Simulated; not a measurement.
# TaC (Fm-3m): thermal expansion from first principles

Wanted: α(T), C_P(T) and B(T) of TaC in the quasi-harmonic approximation.

Method: DFT PBEsol, scalar-relativistic, plane waves, PAW; PAW set soft_1.

Most raw output is cut from this account.

The database entry behind the starting cell differs from later determinations by our own check (0.1 to 0.3 % short, probably kX units), so it need not match the best structure at ambient conditions.

## Step 1: Starting point

Symmetry: Fm-3m, No. 225, cubic system. Conventional cell: a = 4.446 Å, b = 4.446 Å, c = 4.446 Å, α = 90.00°, β = 90.00°, γ = 90.00°. Nearest to Ta lie 6 C at 2.22 Å. Nearest to C lie 6 Ta at 2.22 Å. Farther neighbours are not listed.

## Step 2: A first coarse run

A cheap single point shows whether the cell is a metal or an insulator and how far it is from rest; that sets the k-mesh and the occupations of what follows.

input.yaml

```yaml
crystal:
  lattice:
    - [0.0, 2.223, 2.223]
    - [2.223, 0.0, 2.223]
    - [2.223, 2.223, 0.0]
  atoms:
    - { symbol: Ta, position: [0.0, 0.0, 0.0] }
    - { symbol: C, position: [0.5, 0.5, 0.5] }
kpoints:
  mp_grid: { grid: [8, 8, 8] }
hamiltonian:
  xc: pbesol
  pseudopotentials: { kind: paw, paw: { folder: soft_1 }, xc_functional: pbe }
scf:
  occupations: { method: gaussian, width: 0.1 }
  lower_state_search: "off"
output:
  forces: true
  stress: true
  eigenvalues: true
```

Launch:

```bash
$ dft run input.yaml --threads 8 --pin off --max-ram 16384MiB --backend cpu --events-out ev --progress --plain --runs-dir out
```

Run time: 0.93 s. Hardware: 8 threads of Arm Neoverse V1, shared host; peak memory 0.28 GiB.

Numbers from this step:

| Property | Result |
| --- | --- |
| pressure | -1.406 GPa |
| volume per atom | 10.99 Å³/atom |
| gap on the k-mesh | 0 eV |

The start is under -1.4 GPa at this level and looks like a metal on this mesh.

## Step 3: Finding the static equilibrium

Phonons are second derivatives about a minimum, so cell and atoms are relaxed first, inside the symmetry of the start.

input.yaml: that of step 2 with these lines changed.

```diff
@@ -9,3 +9,3 @@
 kpoints:
-  mp_grid: { grid: [8, 8, 8] }
+  mp_grid: { grid: [16, 16, 16] }
 hamiltonian:
@@ -20 +20,6 @@
   eigenvalues: true
+relax:
+  adjacent_minimum: "off"
+  f_tol: 0.005
+  max_steps: 80
+  cell: { stress_tol: 0.05 }
```

Run time: 2.4 s. Hardware: 8 threads; peak memory 0.36 GiB.

Step by step:

| step | energy less that of the first step (eV) | largest force component (eV/Å) | pressure (GPa) | volume (Å³) |
| --- | --- | --- | --- | --- |
| 1 | 0.0000 | 0.0000 | -1.48 | 21.97 |
| 2 | -0.0005 | 0.0000 | 0.87 | 21.82 |
| 3 | -0.0005 | 0.0000 | -0.01 | 21.88 |
| 4* | -0.0004 | 0.0000 | -0.01 | 21.88 |

Relaxation steps marked * repeat the geometry before them on a plane-wave basis chosen anew for their cell, so energy and pressure can jump there.

The run keeps the 48 symmetry operations that it works with, so distortions that break them were not tested.

| conventional cell, symmetrised | before | after | change |
| --- | --- | --- | --- |
| a (Å) | 4.446 | 4.440 | -0.1 % |
| b (Å) | 4.446 | 4.440 | -0.1 % |
| c (Å) | 4.446 | 4.440 | -0.1 % |
| volume (Å³/atom) | 10.99 | 10.94 | -0.4 % |

The relaxed structure:

```xyz
2
Lattice="0.0000 2.2198 2.2198 2.2198 0.0000 2.2198 2.2198 2.2198 0.0000" Properties=species:S:1:pos:R:3 pbc="T T T"
Ta    0.0000    0.0000    0.0000
C     2.2198    2.2198    2.2198
```

This step gave:

```yaml
pressure: -0.01132 GPa
volume_per_atom: 10.94 Å³/atom
```

The relaxation ends with a pressure of -0.01 GPa.

## Step 4: Tight relaxation

The thresholds are tightened for a last relaxation ahead of the phonons, and where mesh or smearing change with them the cell follows.

input.yaml, the sections that differ from step 3:

```yaml
crystal:
  lattice:
    - [0.0, 2.2198309082, 2.2198309082]
    - [2.2198309082, 0.0, 2.2198309082]
    - [2.2198309082, 2.2198309082, 0.0]
  atoms:
    - { symbol: Ta, position: [0.0, 0.0, 0.0] }
    - { symbol: C, position: [0.5, 0.5, 0.5] }
scf:
  occupations: { method: methfessel_paxton, width: 0.2 }
  lower_state_search: "off"
relax:
  adjacent_minimum: "off"
  f_tol: 0.001
  max_steps: 60
  cell: { stress_tol: 0.01 }
# kpoints, hamiltonian, output: as in step 3
```

Run time: 2 s. Hardware: 8 threads; peak memory 0.36 GiB; 12 s of CPU time.

Little changed from the start: no atom moved by 0.005 Å and no cell edge by 0.1 %.

Numbers from this step:

```
pressure : 1.14e-4 GPa
```

The residual pressure is 1.1e-4 GPa, small enough for phonons.

## Step 5: The quasi-harmonic study

Thermal expansion follows from how the free energy of the vibrations (and of the electrons in a metal) changes with strain, so the program makes strained cells, their phonons and a fit in one run.

input.yaml, the sections that differ from step 4:

```yaml
crystal:
  lattice:
    - [0.0, 2.2197613896, 2.2197613896]
    - [2.2197613896, 0.0, 2.2197613896]
    - [2.2197613896, 2.2197613896, 0.0]
  atoms:
    - { symbol: Ta, position: [0.0, 0.0, 0.0] }
    - { symbol: C, position: [0.5, 0.5, 0.5] }
output:
  eigenvalues: true
phonons:
  method: dfpt
  qmesh: [4, 4, 4]
  temperatures: { t_max: 1200.0, t_step: 50 }
  thermal_expansion: {}
# kpoints, hamiltonian, scf: as in step 4
# relax: removed
```

Wall time 14 min (8 threads); peak memory 3.7 GiB.

Numbers from this step:

* pressure: -0.02798 GPa
* volume expansion coefficient at 298 K: 16.18 1e-6/K
* C_P at 298 K: 18.64 J/mol-atom/K
* entropy at 298 K: 20.77 J/mol-atom/K
* isothermal bulk modulus at 298 K: 332.2 GPa
* Grüneisen parameter at 298 K: 1.932
* volume at 298 K: 11.02 Å³/atom
* principal linear expansion coefficients at 298 K: 5.392, 5.392, 5.392 1e-6/K

Strained cells of the study; zero-point energy where phonons were solved; the pressures are stresses at a fixed cutoff and can carry an offset from the finite basis. Expansion cells, by row:

| cell | \|a\| (Å) | \|b\| (Å) | \|c\| (Å) | V (Å³/atom) | E - E_lowest (meV/atom) | pressure, compression positive (GPa) | gap (eV) | zero-point energy (meV/atom) |
| --- | --- | --- | --- | --- | --- | --- | --- | --- |
| 1 | 3.139 | 3.139 | 3.139 | 10.94 | 0 | -0.044 | - | - |
| 2 | 3.164 | 3.164 | 3.164 | 11.2 | 6.66 | -7.887 | - | - |
| 3 | 3.114 | 3.114 | 3.114 | 10.68 | 6.803 | 8.626 | - | - |
| 4 | 3.139 | 3.139 | 3.139 | 10.94 | 0 | -0.088 | - | 71.29 |
| 5 | 3.155 | 3.155 | 3.155 | 11.1 | 2.681 | -5.088 | - | 69.52 |
| 6 | 3.165 | 3.165 | 3.165 | 11.2 | 6.798 | -7.965 | - | 68.44 |
| 7 | 3.177 | 3.177 | 3.177 | 11.34 | 15.07 | -11.61 | - | 67.02 |
| 8 | 3.108 | 3.108 | 3.108 | 10.62 | 10.63 | 10.9 | - | - |
| 9 | 3.124 | 3.124 | 3.124 | 10.78 | 2.592 | 5.235 | - | - |
| 10 | 3.196 | 3.196 | 3.196 | 11.55 | 33.34 | -16.72 | - | - |

Quasi-harmonic; a, b, c are the run's own cell vectors. Expansion, by row:

| T (K) | a (Å) | b (Å) | c (Å) | alpha (deg) | beta (deg) | gamma (deg) | cell volume (Å³/cell) | alpha_a (1e-6/K) | alpha_b (1e-6/K) | alpha_c (1e-6/K) | alpha_V (1e-6/K) | C_P (J/mol-atom/K) | C_V (J/mol-atom/K) | S (J/mol-atom/K) | B_T (GPa) | B_S (GPa) | Grueneisen | extrapolation | fit error (1e-6/K) |
| --- | --- | --- | --- | --- | --- | --- | --- | --- | --- | --- | --- | --- | --- | --- | --- | --- | --- | --- | --- |
| 0 | 3.144 | 3.144 | 3.144 | 60 | 60 | 60 | 21.98 | 0 | 0 | 0 | 0 | 0 | 0 | 0 | 339.5 | 339.5 | - | 0 | 0 |
| 50 | 3.144 | 3.144 | 3.144 | 60 | 60 | 60 | 21.99 | 1.27 | 1.27 | 1.27 | 3.81 | 3.941 | 3.939 | 1.399 | 339.3 | 339.4 | 2.172 | 0 | 0 |
| 100 | 3.145 | 3.145 | 3.145 | 60 | 60 | 60 | 21.99 | 2.87 | 2.87 | 2.87 | 8.62 | 9.187 | 9.17 | 6.007 | 338.3 | 338.9 | 2.106 | 0 | 0 |
| 150 | 3.145 | 3.145 | 3.145 | 60 | 60 | 60 | 22 | 3.68 | 3.68 | 3.68 | 11.04 | 12.05 | 12.01 | 10.29 | 337 | 338.2 | 2.053 | 0 | 0 |
| 200 | 3.146 | 3.146 | 3.146 | 60 | 60 | 60 | 22.02 | 4.36 | 4.36 | 4.36 | 13.07 | 14.63 | 14.56 | 14.12 | 335.6 | 337.3 | 1.998 | 0 | 0 |
| 250 | 3.147 | 3.147 | 3.147 | 60 | 60 | 60 | 22.03 | 4.94 | 4.94 | 4.94 | 14.81 | 16.89 | 16.77 | 17.64 | 333.9 | 336.3 | 1.957 | 0 | 0 |
| 298.1 | 3.147 | 3.147 | 3.147 | 60 | 60 | 60 | 22.05 | 5.39 | 5.39 | 5.39 | 16.17 | 18.64 | 18.47 | 20.77 | 332.2 | 335.3 | 1.932 | 0 | 0 |
| 300 | 3.148 | 3.148 | 3.148 | 60 | 60 | 60 | 22.05 | 5.41 | 5.41 | 5.41 | 16.22 | 18.7 | 18.52 | 20.88 | 332.1 | 335.2 | 1.931 | 0 | 0 |
| 350 | 3.148 | 3.148 | 3.148 | 60 | 60 | 60 | 22.07 | 5.78 | 5.78 | 5.78 | 17.34 | 20.11 | 19.88 | 23.87 | 330.3 | 334.1 | 1.914 | 0 | 0 |
| 400 | 3.149 | 3.149 | 3.149 | 60 | 60 | 60 | 22.09 | 6.08 | 6.08 | 6.08 | 18.24 | 21.21 | 20.92 | 26.63 | 328.3 | 332.9 | 1.904 | 0 | 0.01 |
| 450 | 3.15 | 3.15 | 3.15 | 60 | 60 | 60 | 22.11 | 6.32 | 6.32 | 6.32 | 18.97 | 22.07 | 21.72 | 29.18 | 326.4 | 331.6 | 1.898 | 0 | 0.01 |
| 500 | 3.151 | 3.151 | 3.151 | 60 | 60 | 60 | 22.13 | 6.53 | 6.53 | 6.53 | 19.59 | 22.76 | 22.35 | 31.55 | 324.3 | 330.4 | 1.894 | 0 | 0.01 |
| 550 | 3.152 | 3.152 | 3.152 | 60 | 60 | 60 | 22.15 | 6.7 | 6.7 | 6.7 | 20.11 | 23.33 | 22.85 | 33.74 | 322.3 | 329 | 1.892 | 0 | 0.01 |
| 600 | 3.153 | 3.153 | 3.153 | 60 | 60 | 60 | 22.17 | 6.86 | 6.86 | 6.86 | 20.58 | 23.8 | 23.25 | 35.79 | 320.2 | 327.7 | 1.892 | 0 | 0.01 |
| 650 | 3.155 | 3.155 | 3.155 | 60 | 60 | 60 | 22.2 | 7 | 7 | 7 | 21 | 24.2 | 23.59 | 37.72 | 318.1 | 326.3 | 1.893 | 0 | 0.01 |
| 700 | 3.156 | 3.156 | 3.156 | 60 | 60 | 60 | 22.22 | 7.13 | 7.13 | 7.13 | 21.38 | 24.54 | 23.86 | 39.52 | 315.9 | 324.9 | 1.894 | 0 | 0.01 |
| 750 | 3.157 | 3.157 | 3.157 | 60 | 60 | 60 | 22.24 | 7.25 | 7.25 | 7.25 | 21.74 | 24.84 | 24.1 | 41.22 | 313.7 | 323.4 | 1.896 | 0 | 0.01 |
| 800 | 3.158 | 3.158 | 3.158 | 60 | 60 | 60 | 22.27 | 7.36 | 7.36 | 7.36 | 22.09 | 25.12 | 24.3 | 42.84 | 311.5 | 322 | 1.898 | 0 | 0 |
| 850 | 3.159 | 3.159 | 3.159 | 60 | 60 | 60 | 22.29 | 7.47 | 7.47 | 7.47 | 22.41 | 25.36 | 24.48 | 44.37 | 309.3 | 320.5 | 1.901 | 0 | 0 |
| 900 | 3.16 | 3.16 | 3.16 | 60 | 60 | 60 | 22.32 | 7.58 | 7.58 | 7.58 | 22.74 | 25.59 | 24.63 | 45.82 | 307 | 319 | 1.904 | 0 | 0.01 |
| 950 | 3.162 | 3.162 | 3.162 | 60 | 60 | 60 | 22.34 | 7.68 | 7.68 | 7.68 | 23.05 | 25.81 | 24.77 | 47.21 | 304.7 | 317.5 | 1.908 | 0 | 0.01 |
| 1000 | 3.163 | 3.163 | 3.163 | 60 | 60 | 60 | 22.37 | 7.79 | 7.79 | 7.79 | 23.36 | 26.01 | 24.9 | 48.54 | 302.4 | 315.9 | 1.912 | 0 | 0.01 |
| 1050 | 3.164 | 3.164 | 3.164 | 60 | 60 | 60 | 22.4 | 7.89 | 7.89 | 7.89 | 23.68 | 26.2 | 25.01 | 49.81 | 300.1 | 314.4 | 1.915 | 0 | 0.01 |
| 1100 | 3.165 | 3.165 | 3.165 | 60 | 60 | 60 | 22.42 | 8 | 8 | 8 | 23.99 | 26.39 | 25.11 | 51.04 | 297.7 | 312.8 | 1.92 | 0 | 0.01 |
| 1150 | 3.167 | 3.167 | 3.167 | 60 | 60 | 60 | 22.45 | 8.1 | 8.1 | 8.1 | 24.3 | 26.57 | 25.21 | 52.22 | 295.3 | 311.2 | 1.924 | 0 | 0.01 |
| 1200 | 3.168 | 3.168 | 3.168 | 60 | 60 | 60 | 22.48 | 8.21 | 8.21 | 8.21 | 24.62 | 26.74 | 25.3 | 53.35 | 292.9 | 309.5 | 1.929 | 0 | 0.02 |

Table of expansion coefficient by temperature; values in 1e-6/K:

| temperature (K) | volume | principal 1 |
| --- | --- | --- |
| 0 | 0 | 0 |
| 50 | 3.81 | 1.27 |
| 100 | 8.62 | 2.87 |
| 150 | 11.0 | 3.68 |
| 200 | 13.1 | 4.36 |
| 250 | 14.8 | 4.94 |
| 298 | 16.2 | 5.39 |
| 300 | 16.2 | 5.41 |
| 350 | 17.3 | 5.78 |
| 400 | 18.2 | 6.08 |
| 450 | 19.0 | 6.32 |
| 500 | 19.6 | 6.53 |
| 550 | 20.1 | 6.7 |
| 600 | 20.6 | 6.86 |
| 650 | 21 | 7 |
| 700 | 21.4 | 7.13 |
| 750 | 21.7 | 7.25 |
| 800 | 22.1 | 7.36 |
| 850 | 22.4 | 7.47 |
| 900 | 22.7 | 7.58 |
| 950 | 23.1 | 7.68 |
| 1000 | 23.4 | 7.79 |
| 1050 | 23.7 | 7.89 |
| 1100 | 24.0 | 8 |
| 1150 | 24.3 | 8.1 |
| 1200 | 24.6 | 8.21 |

At 298 K the volume expansion is 16.2 × 10⁻⁶/K and B_T is 332 GPa. The program raised the cutoff to 487.2 eV by itself: with no cutoff typed, the study takes about 1.16 times the default for its relaxations and scales it with the volume for the phonons.

## Step 6: Outcome

| Property | Result |
| --- | --- |
| settings of these figures | PBEsol, 487.2 eV, k 16×16×16, q 4×4×4 |
| volume expansion coefficient at 298 K | 16.18 1e-6/K |
| C_P at 298 K | 18.64 J/mol-atom/K |
| entropy at 298 K | 20.77 J/mol-atom/K |
| isothermal bulk modulus at 298 K | 332.2 GPa |
| Grüneisen parameter at 298 K | 1.932 |
| volume at 298 K | 11.02 Å³/atom |
| principal linear expansion coefficients at 298 K | 5.392, 5.392, 5.392 1e-6/K |

In words: Near room temperature TaC expands by 16.2 × 10⁻⁶/K in volume by PBEsol, with C_P = 18.6 J/(mol K) per mole of atoms and B_T = 332 GPa. C_P at room temperature is 75 % of the classical 3R an atom, so the stiffest modes are still partly frozen out. In this metal the study includes the electrons' free energy, which adds a term that grows with temperature, so the heat capacities need not level off at 3R. The PAW files were made for PBE and are used here under another functional, for which the program regenerates the frozen cores.

[Logs are printed without paths, hosts, clocks, repeated set-up lines and the standing remarks that a program may print on its own settings, such as how far it seeks lower states.]

[Hosts, paths, dates, database ids (printed as entryN), source tags and the programs' standing remarks are cut or masked in the printed files.]

[A step with changed settings may run another functional than the one named; its input shows which.]
